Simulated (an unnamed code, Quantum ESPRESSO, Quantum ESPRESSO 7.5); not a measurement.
# Tuning the work function of Ir(111)

Aim: how a monolayer of each of several elements shifts the work function of Ir(111).

Main program and level: Quantum ESPRESSO 7.5; plane-wave DFT, LDA, GBRV ultrasoft pseudopotentials (geometry by the unnamed code with PAW datasets; geometry under PBE).

The experiments to compare with:

For Ir (clean (111) face), “Anisotropic work function of elemental crystals” (2019, arxiv:1902.07811) quotes earlier work: work function (clean (111) face) 5.78 eV.

Report form: the programs' logs are mostly left out.

### Step 1. Starting point

The cell holds 5 atoms: 5 Ir. Cell: a = 2.715 Å, b = 2.715 Å, c = 24.868 Å, α = 90.0°, β = 90.0°, γ = 60.0°. It derives from Ir. Vacuum lies along c.

This is the clean slab. Each overlayer is one atom a surface cell, set on the fcc site and held there by symmetry.

### Step 2. Geometry from the unnamed code, clean face

A relaxation in the unnamed code fixes the structure of this slab for the runs on it.

Input file input.yaml:

```yaml
crystal:
  lattice:
    - [2.7152900398, 0.0, 0.0]
    - [1.3576450199, 2.3515101531, 0.0]
    - [0.0, 0.0, 24.8681001348]
  atoms:
    - { symbol: Ir, position: [0.6666666667, 0.6666666667, 0.3216972731] }
    - { symbol: Ir, position: [0.0, 0.0, 0.4108486365] }
    - { symbol: Ir, position: [0.3333333333, 0.3333333333, 0.5] }
    - { symbol: Ir, position: [0.6666666667, 0.6666666667, 0.5891513635] }
    - { symbol: Ir, position: [0.0, 0.0, 0.6783027269] }
kpoints:
  mp_grid: { grid: [12, 12, 1] }
hamiltonian:
  xc: pbe
scf:
  occupations: { method: fermi_dirac, width: 0.1 }
  convergence: { dr2_threshold: 1.0e-08 }
efield:
  axis: 3
  dipole_correction: true
  ramp_position: 0.97
  ramp_width: 0.04
relax:
  f_tol: 0.01
  constraints: [{ sites: [0, 1, 2] }]
output:
  write_potential: true
  write_density: true
  volumetric_format: npy
```

Command:

```sh
> dft run input.yaml --threads 4 --pin off --max-ram 8192MiB --backend cpu --events-out ev --progress --plain --runs-dir out
```

Run time: 11 s. Hardware: 4 threads of Arm Neoverse V2, shared host; peak memory 0.5 GiB; 44 s of CPU time.

The steps of the relaxation:

| step | energy less that of the first step (eV) | largest force component (eV/Å) |
| --- | --- | --- |
| 1 | 0.0000 | 0.3399 |
| 2 | -0.0004 | 0.3070 |
| 3 | -0.0036 | 0.0071 |

The atoms that moved most (Å):

```csv
atom,dx,dy,dz,length
Ir4,0.000,0.000,0.023,0.023
Ir5,0.000,0.000,0.006,0.006
```

Final coordinates:

```cif
data_structure
_symmetry_space_group_name_H-M 'P 1'
_symmetry_Int_Tables_number 1
_cell_length_a 2.7153
_cell_length_b 2.7153
_cell_length_c 24.8681
_cell_angle_alpha 90.000
_cell_angle_beta 90.000
_cell_angle_gamma 60.000
_cell_volume 158.78
loop_
_atom_site_label
_atom_site_type_symbol
_atom_site_fract_x
_atom_site_fract_y
_atom_site_fract_z
_atom_site_occupancy
Ir1 Ir 0.66667 0.66667 0.32170 1
Ir2 Ir 0.00000 0.00000 0.41085 1
Ir3 Ir 0.33333 0.33333 0.50000 1
Ir4 Ir 0.66667 0.66667 0.59008 1
Ir5 Ir 0.00000 0.00000 0.67854 1
```

 Held were the atoms numbered 1, 2 and 3; the forces quoted are those on the free ones.

This step gave:

| Quantity | Value |
| --- | --- |
| free energy | -59674.8237 eV |
| energy at zero smearing | -59674.7365 eV |
| smearing term TS | 0.1745 eV |
| Fermi energy | 8.392 eV |
| symmetry operations | 6 |
| work function of the upper face | 5.526 eV |
| work function of the lower face | 5.523 eV |
| dipole along the normal | -1.32e-4 e·Å |

### Step 3. SCF with pw.x, clean face

The effective screening medium with bc1 puts vacuum on both sides and removes the images along the normal. The slab must sit about z = 0, symmetry is kept, and the .esm1 file holds the planar potential.

Level of this step: plane-wave DFT, LDA, GBRV ultrasoft pseudopotentials (Quantum ESPRESSO 7.5).

Input file clean.esm.in:

```
&control
  prefix = 'clean.esm'
  outdir = './out'
  pseudo_dir = './pseudo'
  calculation = 'scf'
  tprnfor = .true.
/
&system
  ibrav = 0
  nat = 5
  ntyp = 1
  ecutwfc = 40
  ecutrho = 200
  occupations = 'smearing'
  smearing = 'mv'
  degauss = 0.02
  assume_isolated = 'esm'
  esm_bc = 'bc1'
/
&electrons
  conv_thr = 1e-07
  mixing_beta = 0.4
  electron_maxstep = 120
  mixing_mode = 'local-TF'
/
ATOMIC_SPECIES
  Ir  192.2170  ir_lda_v1.2.uspp.F.UPF
CELL_PARAMETERS angstrom
  2.71529003979442 0.00000000000000 0.00000000000000
  1.35764501989721 2.35151015310483 0.00000000000000
  0.00000000000000 0.00000000000000 24.86810013480000
ATOMIC_POSITIONS crystal
  Ir  0.666666666667 0.666666666667 -0.178423793756
  Ir  0.000000000000 0.000000000000 -0.089272430356
  Ir  0.333333333333 0.333333333333 -0.000121066856
  Ir  0.666666666667 0.666666666667 0.089956983737
  Ir  -0.000000000000 0.000000000000 0.178423793756
K_POINTS automatic
  12 12 1 0 0 0
```

Command:

```sh
> OMP_NUM_THREADS=1 mpirun -n 4 pw.x -nk 4 -in clean.esm.in > clean.esm.out
```

This step gave:

```
free energy                                                    : -12370.9382 eV
Fermi energy                                                   : -5.889 eV
vacuum line at the lower end of the cell, over the Fermi level : 5.882 eV
vacuum line at the upper end of the cell, over the Fermi level : 5.896 eV
```

The potential energy, planar mean oscillates, so the rows of the table below give means over windows of 2.19 Å about each position, cut where the curve ends. Its maxima inside the range that stand out by 2 % of the span (Å: eV): -3.3: -1.24, -1.1: -1.54, 1.1: -1.30, 3.3: -1.41. Its minima: -4.5: -26.3, -2.2: -26.8, 0.0: -26.7, 2.2: -26.7, 4.5: -26.3.

Electrostatic potential energy of an electron; zero at the Fermi level. The potential energy, planar mean by z; means over each step:

| z (Å) | potential energy, planar mean (eV) |
| --- | --- |
| -11.33 | 5.88 |
| -9.14 | 5.88 |
| -6.96 | 5.60 |
| -4.77 | -12.4 |
| -2.58 | -13.8 |
| -0.39 | -13.9 |
| 1.80 | -13.7 |
| 3.99 | -13.6 |
| 6.18 | 3.52 |
| 8.37 | 5.89 |
| 10.56 | 5.90 |

The vacuum levels are read from the outermost 0.7 Å of the cell on either side.

The run needed 27 iterations to bring the estimated error under 1e-07 Ry; the largest force on any atom, held or free, is 0.83 eV/Å.

Inside the slab this potential holds the local part of the pseudopotentials, which can be repulsive at the nuclei; only its value in the vacuum has a meaning of its own.

### Step 4. Projections on atomic orbitals, clean face

Projections on atomic orbitals tell which layers and orbitals hold the states near the zero of energy.

Input file clean.pdos.in:

```
&projwfc
  prefix = 'clean.esm'
  outdir = './out'
  filpdos = 'clean.pdos'
  Emin = -13.889
  Emax = -1.889
  DeltaE = 0.1
  ngauss = 0
  degauss = 0.01
/
```

Command:

```sh
> OMP_NUM_THREADS=1 mpirun -n 4 projwfc.x -in clean.pdos.in > clean.pdos.out
```

Numbers from this step:

```
spilling of the projection : 9.00e-4
```

Projected DOS an atom over height of the atomic layer and energy from the Fermi level. Columns are the atomic layers from the bottom up.

Values in states/eV, 22 rows by 5 columns, each cell a mean:
```
0.85 1.19 1.32 1.18 0.87
1.41 1.62 1.63 1.62 1.42
1.40 0.86 0.53 0.87 1.40
1.53 0.99 1.06 0.99 1.49
1.36 1.11 0.73 1.15 1.38
1.35 0.90 0.75 0.92 1.32
1.59 0.90 1.63 0.85 1.50
1.38 0.79 0.98 0.80 1.36
1.38 1.02 0.78 1.05 1.42
1.86 1.09 1.00 1.11 1.82
1.99 1.42 1.73 1.41 2.03
1.52 1.73 1.77 1.73 1.55
0.87 1.20 1.11 1.20 0.89
0.93 1.17 1.39 1.16 0.89
1.11 1.18 1.34 1.15 1.07
0.66 0.91 0.71 0.94 0.67
0.77 1.11 0.88 1.12 0.79
1.13 1.56 1.07 1.56 1.15
0.60 1.16 1.12 1.16 0.65
0.46 1.25 1.24 1.23 0.48
0.30 0.76 0.88 0.75 0.31
0.18 0.42 0.47 0.41 0.18
```
Columns: height of the atomic layer (Å) from -4.44 to 4.44; rows upwards: energy from the Fermi level (eV) from -8.00 to 1.20.

The atomic orbitals miss 0.1 % of the occupied states; for empty states the projections can miss much more.

### Step 5. Geometry from the unnamed code, Ag overlayer

Level of this step: plane-wave DFT, PBE, unnamed-code PAW (unnamed code).

System of this step: Ir(111), 5 layers, one monolayer of Ag on fcc sites. The cell holds 6 atoms: 5 Ir and 1 Ag. Its edges and angles: a = 2.715 Å, b = 2.715 Å, c = 27.868 Å, α = 90.0°, β = 90.0°, γ = 60.0°. It derives from Ir. Vacuum lies along c.

input.yaml, the sections that differ from step 2:

```yaml
crystal:
  lattice:
    - [2.7152900398, 0.0, 0.0]
    - [1.3576450199, 2.3515101531, 0.0]
    - [0.0, 0.0, 27.8681001348]
  atoms:
    - { symbol: Ir, position: [0.6666666667, 0.6666666667, 0.2978315694] }
    - { symbol: Ir, position: [0.0, 0.0, 0.3773857917] }
    - { symbol: Ir, position: [0.3333333333, 0.3333333333, 0.4569400141] }
    - { symbol: Ir, position: [0.6666666667, 0.6666666667, 0.5364942364] }
    - { symbol: Ir, position: [0.0, 0.0, 0.6160484587] }
    - { symbol: Ag, position: [0.3333333333, 0.3333333333, 0.7018838842] }
# kpoints, hamiltonian, scf, efield, relax, output: as in step 2
```

Command:

```sh
> dft run input.yaml --threads 4 --pin off --max-ram 8192MiB --backend cpu --events-out ev --progress --plain --runs-dir out
```

It took 20 s on 4 threads; peak memory 0.6 GiB; 78 s of CPU time.

Relaxation path:

```
step  energy less that of the first step (eV)  largest force component (eV/Å)
   1                                   0.0000                          0.4043
   2                                  -0.0082                          0.2634
   3                                  -0.0191                          0.0741
   4                                  -0.0198                          0.0049
```

The atoms that moved most (Å):

| atom | dx | dy | dz | length |
| --- | --- | --- | --- | --- |
| Ag6 | 0.000 | 0.000 | 0.105 | 0.105 |
| Ir4 | 0.000 | 0.000 | 0.033 | 0.033 |
| Ir5 | 0.000 | 0.000 | 0.020 | 0.020 |

Final coordinates:

```cif
data_structure
_symmetry_space_group_name_H-M 'P 1'
_symmetry_Int_Tables_number 1
_cell_length_a 2.7153
_cell_length_b 2.7153
_cell_length_c 27.8681
_cell_angle_alpha 90.000
_cell_angle_beta 90.000
_cell_angle_gamma 60.000
_cell_volume 177.94
loop_
_atom_site_label
_atom_site_type_symbol
_atom_site_fract_x
_atom_site_fract_y
_atom_site_fract_z
_atom_site_occupancy
Ir1 Ir 0.66667 0.66667 0.29783 1
Ir2 Ir 0.00000 0.00000 0.37739 1
Ir3 Ir 0.33333 0.33333 0.45694 1
Ir4 Ir 0.66667 0.66667 0.53769 1
Ir5 Ir 0.00000 0.00000 0.61676 1
Ag6 Ag 0.33333 0.33333 0.70566 1
```

The relaxation lowers the energy by 3 meV an atom. Held were the atoms numbered 1, 2 and 3; the forces quoted are those on the free ones.

This step gave:

- free energy: -67265.5127 eV
- energy at zero smearing: -67265.4193 eV
- smearing term TS: 0.1868 eV
- Fermi energy: 9.222 eV
- work function of the upper face: 4.876 eV
- work function of the lower face: 5.531 eV
- dipole along the normal: 0.02312 e·Å

### Step 6. Ground state, Ag overlayer

Level of this step: plane-wave DFT, LDA, GBRV ultrasoft pseudopotentials (Quantum ESPRESSO 7.5).

Input file Ag.esm.in:

```
&control
  prefix = 'Ag.esm'
  outdir = './out'
  pseudo_dir = './pseudo'
  calculation = 'scf'
  tprnfor = .true.
/
&system
  ibrav = 0
  nat = 6
  ntyp = 2
  ecutwfc = 40
  ecutrho = 200
  occupations = 'smearing'
  smearing = 'mv'
  degauss = 0.02
  assume_isolated = 'esm'
  esm_bc = 'bc1'
/
&electrons
  conv_thr = 1e-07
  mixing_beta = 0.4
  electron_maxstep = 120
  mixing_mode = 'local-TF'
/
ATOMIC_SPECIES
  Ir  192.2170  ir_lda_v1.2.uspp.F.UPF
  Ag  107.8682  ag_lda_v1.4.uspp.F.UPF
CELL_PARAMETERS angstrom
  2.71529003979442 0.00000000000000 0.00000000000000
  1.35764501989721 2.35151015310483 0.00000000000000
  0.00000000000000 0.00000000000000 27.86810013480000
ATOMIC_POSITIONS crystal
  Ir  0.666666666667 0.666666666667 -0.203912051709
  Ir  0.000000000000 0.000000000000 -0.124357829409
  Ir  0.333333333333 0.333333333333 -0.044803607009
  Ir  0.666666666667 0.666666666667 0.035947753446
  Ir  0.000000000000 -0.000000000000 0.115017629573
  Ag  0.333333333333 0.333333333333 0.203912051709
K_POINTS automatic
  12 12 1 0 0 0
```

Command:

```sh
> OMP_NUM_THREADS=1 mpirun -n 4 pw.x -nk 4 -in Ag.esm.in > Ag.esm.out
```

Numbers from this step:

| Quantity | Value |
| --- | --- |
| free energy | -16394.4977 eV |
| Fermi energy | -5.587 eV |
| vacuum line at the lower end of the cell, over the Fermi level | 5.888 eV |
| vacuum line at the upper end of the cell, over the Fermi level | 5.286 eV |

The potential energy, planar mean oscillates, so the rows of the table below give means over windows of 2.26 Å about each position, cut where the curve ends. Its maxima inside the range that stand out by 2 % of the span (Å: eV): -4.6: -1.33, -2.3: -1.53, -0.1: -1.20, 2.1: -1.49, 4.5: 1.31. Its minima: -5.7: -26.4, -3.5: -26.8, -1.3: -26.7, 1.1: -26.8, 3.2: -26.4, 5.7: -25.9.

Electrostatic potential energy of an electron; zero at the Fermi level. The potential energy, planar mean by z; means over each step:

```
 z (Å)  potential energy, planar mean (eV)
-12.80                                5.89
-10.54                                5.89
 -8.28                                5.65
 -6.02                               -11.9
 -3.76                               -13.6
 -1.50                               -13.6
  0.76                               -13.6
  3.02                               -13.2
  5.28                               -10.2
  7.54                                3.86
  9.80                                5.28
 12.06                                5.29
```

The covered face stands at 5.29 eV against 5.90 eV when clean.

Inside the slab this potential holds the local part of the pseudopotentials, which can be repulsive at the nuclei; only its value in the vacuum has a meaning of its own.

### Step 7. Projections on atomic orbitals, Ag overlayer

Input file Ag.pdos.in:

```
&projwfc
  prefix = 'Ag.esm'
  outdir = './out'
  filpdos = 'Ag.pdos'
  Emin = -13.587
  Emax = -1.587
  DeltaE = 0.1
  ngauss = 0
  degauss = 0.01
/
```

Command:

```sh
> OMP_NUM_THREADS=1 mpirun -n 4 projwfc.x -in Ag.pdos.in > Ag.pdos.out
```

This step gave:

* spilling of the projection: 7.00e-4

Projected DOS an atom over height of the atomic layer and energy from the Fermi level. Columns are the atomic layers from the bottom up.

Values in states/eV, 22 rows by 6 columns, each cell a mean:
```
0.79 0.83 0.92 0.85 0.84 0.22
1.21 1.55 1.67 1.45 0.98 0.27
1.43 1.30 0.99 1.26 1.14 0.31
1.45 0.84 0.80 0.91 1.45 0.41
1.52 1.10 1.00 0.90 1.15 0.35
1.30 1.04 0.69 1.08 1.49 0.46
1.46 0.77 1.32 0.80 1.33 0.29
1.44 0.86 1.20 0.83 1.13 0.51
1.37 0.96 0.89 1.03 1.29 0.81
1.66 1.03 0.84 1.12 1.34 1.60
2.09 1.32 1.56 1.37 1.30 2.16
1.63 1.74 1.86 1.83 1.45 3.74
1.04 1.31 1.32 1.41 1.23 3.24
0.95 1.20 1.23 1.16 1.25 2.89
0.98 1.12 1.28 1.09 1.12 2.40
0.82 1.00 0.92 1.03 1.06 2.25
0.66 0.99 0.80 1.01 1.11 1.98
1.14 1.55 0.99 1.16 1.07 1.63
0.61 1.19 1.18 1.31 1.03 0.52
0.51 1.33 1.26 1.31 0.68 0.13
0.29 0.73 0.81 0.74 0.34 0.05
0.16 0.40 0.47 0.45 0.24 0.04
```
Columns: height of the atomic layer (Å) from -5.68 to 5.68 (not evenly spaced); rows upwards: energy from the Fermi level (eV) from -8.00 to 1.40.

The atomic orbitals miss 0.1 % of the occupied states; for empty states the projections can miss much more.

### Step 8. Geometry from the unnamed code, Au overlayer

Level of this step: plane-wave DFT, PBE, unnamed-code PAW (unnamed code).

System of this step: Ir(111), 5 layers, one monolayer of Au on fcc sites. The cell holds 6 atoms: 5 Ir and 1 Au. Its edges and angles: a = 2.715 Å, b = 2.715 Å, c = 27.868 Å, α = 90.0°, β = 90.0°, γ = 60.0°. It derives from Ir. Vacuum lies along c.

input.yaml is the input of step 5 with these lines changed:

```diff
@@ -11,3 +11,3 @@
     - { symbol: Ir, position: [0.0, 0.0, 0.6160484587] }
-    - { symbol: Ag, position: [0.3333333333, 0.3333333333, 0.7018838842] }
+    - { symbol: Au, position: [0.3333333333, 0.3333333333, 0.6979953127] }
 kpoints:
```

Command:

```sh
> dft run input.yaml --threads 4 --pin off --max-ram 8192MiB --backend cpu --events-out ev --progress --plain --runs-dir out
```

The job ended after 21 s (4 threads; peak memory 0.61 GiB; 81 s of CPU time).

Step by step:

| step | energy less that of the first step (eV) | largest force component (eV/Å) |
| --- | --- | --- |
| 1 | 0.0000 | 1.3994 |
| 2 | -0.1125 | 0.8114 |
| 3 | -0.1227 | 0.4117 |
| 4 | -0.1397 | 0.0365 |
| 5 | -0.1398 | 0.0026 |

The atoms that moved most (Å):

```csv
atom,dx,dy,dz,length
Au6,0.000,0.000,0.250,0.250
Ir4,0.000,0.000,0.033,0.033
Ir5,0.000,0.000,0.011,0.011
```

The relaxed structure:

```cif
data_structure
_symmetry_space_group_name_H-M 'P 1'
_symmetry_Int_Tables_number 1
_cell_length_a 2.7153
_cell_length_b 2.7153
_cell_length_c 27.8681
_cell_angle_alpha 90.000
_cell_angle_beta 90.000
_cell_angle_gamma 60.000
_cell_volume 177.94
loop_
_atom_site_label
_atom_site_type_symbol
_atom_site_fract_x
_atom_site_fract_y
_atom_site_fract_z
_atom_site_occupancy
Ir1 Ir 0.66667 0.66667 0.29783 1
Ir2 Ir 0.00000 0.00000 0.37739 1
Ir3 Ir 0.33333 0.33333 0.45694 1
Ir4 Ir 0.66667 0.66667 0.53766 1
Ir5 Ir 0.00000 0.00000 0.61643 1
Au6 Au 0.33333 0.33333 0.70698 1
```

The relaxation lowers the energy by 23 meV an atom. Held were the atoms numbered 1, 2 and 3; the forces quoted are those on the free ones.

Read from the output:

```
free energy                     : -72824.3487 eV
energy at zero smearing         : -72824.2542 eV
smearing term TS                : 0.1890 eV
Fermi energy                    : 9.426 eV
work function of the upper face : 5.344 eV
work function of the lower face : 5.523 eV
dipole along the normal         : 0.006333 e·Å
```

### Step 9. SCF with pw.x, Au overlayer

Level of this step: plane-wave DFT, LDA, GBRV ultrasoft pseudopotentials (Quantum ESPRESSO 7.5).

Input file Au.esm.in:

```
&control
  prefix = 'Au.esm'
  outdir = './out'
  pseudo_dir = './pseudo'
  calculation = 'scf'
  tprnfor = .true.
/
&system
  ibrav = 0
  nat = 6
  ntyp = 2
  ecutwfc = 40
  ecutrho = 200
  occupations = 'smearing'
  smearing = 'mv'
  degauss = 0.02
  assume_isolated = 'esm'
  esm_bc = 'bc1'
/
&electrons
  conv_thr = 1e-07
  mixing_beta = 0.4
  electron_maxstep = 120
  mixing_mode = 'local-TF'
/
ATOMIC_SPECIES
  Ir  192.2170  ir_lda_v1.2.uspp.F.UPF
  Au  196.9666  au_lda_v1.uspp.F.UPF
CELL_PARAMETERS angstrom
  2.71529003979442 0.00000000000000 0.00000000000000
  1.35764501989721 2.35151015310483 0.00000000000000
  0.00000000000000 0.00000000000000 27.86810013480000
ATOMIC_POSITIONS crystal
  Ir  0.666666666667 0.666666666667 -0.204573559424
  Ir  0.000000000000 0.000000000000 -0.125019337124
  Ir  0.333333333333 0.333333333333 -0.045465114724
  Ir  0.666666666667 0.666666666667 0.035258192347
  Ir  0.000000000000 0.000000000000 0.114023467197
  Au  0.333333333333 0.333333333333 0.204573559424
K_POINTS automatic
  12 12 1 0 0 0
```

Command:

```sh
> OMP_NUM_THREADS=1 mpirun -n 4 pw.x -nk 4 -in Au.esm.in > Au.esm.out
```

The run ended without convergence. The estimated SCF accuracy went from 2.98e+03 Ry in the first cycle kept to 0.00111 Ry at best and 0.0107 Ry in the last.

More iterations help only where the error still falls; otherwise the mixing, the start or the set-up has to change.

### Step 10. Relaxation with the unnamed code, Pd overlayer

Level of this step: plane-wave DFT, PBE, unnamed-code PAW (unnamed code).

System of this step: Ir(111), 5 layers, one monolayer of Pd on fcc sites. The cell holds 6 atoms: 5 Ir and 1 Pd. Cell: a = 2.715 Å, b = 2.715 Å, c = 27.868 Å, α = 90.0°, β = 90.0°, γ = 60.0°. It derives from Ir. Vacuum lies along c.

input.yaml is the input of step 8 with these lines changed:

```diff
@@ -11,3 +11,3 @@
     - { symbol: Ir, position: [0.0, 0.0, 0.6160484587] }
-    - { symbol: Au, position: [0.3333333333, 0.3333333333, 0.6979953127] }
+    - { symbol: Pd, position: [0.3333333333, 0.3333333333, 0.6992977648] }
 kpoints:
```

Command:

```sh
> dft run input.yaml --threads 4 --pin off --max-ram 8192MiB --backend cpu --events-out ev --progress --plain --runs-dir out
```

Elapsed: 13 s, on 4 threads; peak memory 0.58 GiB; 51 s of CPU time.

[end of part 1 of 2]

[Logs are printed without paths, hosts, clocks, repeated set-up lines and the standing remarks that a program may print on its own settings, such as how far it seeks lower states.]

[Hosts, paths, dates, database ids (printed as entryN), source tags and the programs' standing remarks are cut or masked in the printed files.]

[Maps of the electrostatic potential energy from the unnamed code leave out the sawtooth potential of an applied field or a dipole correction, so their vacuum need not be flat; planar profiles and work functions include it.]
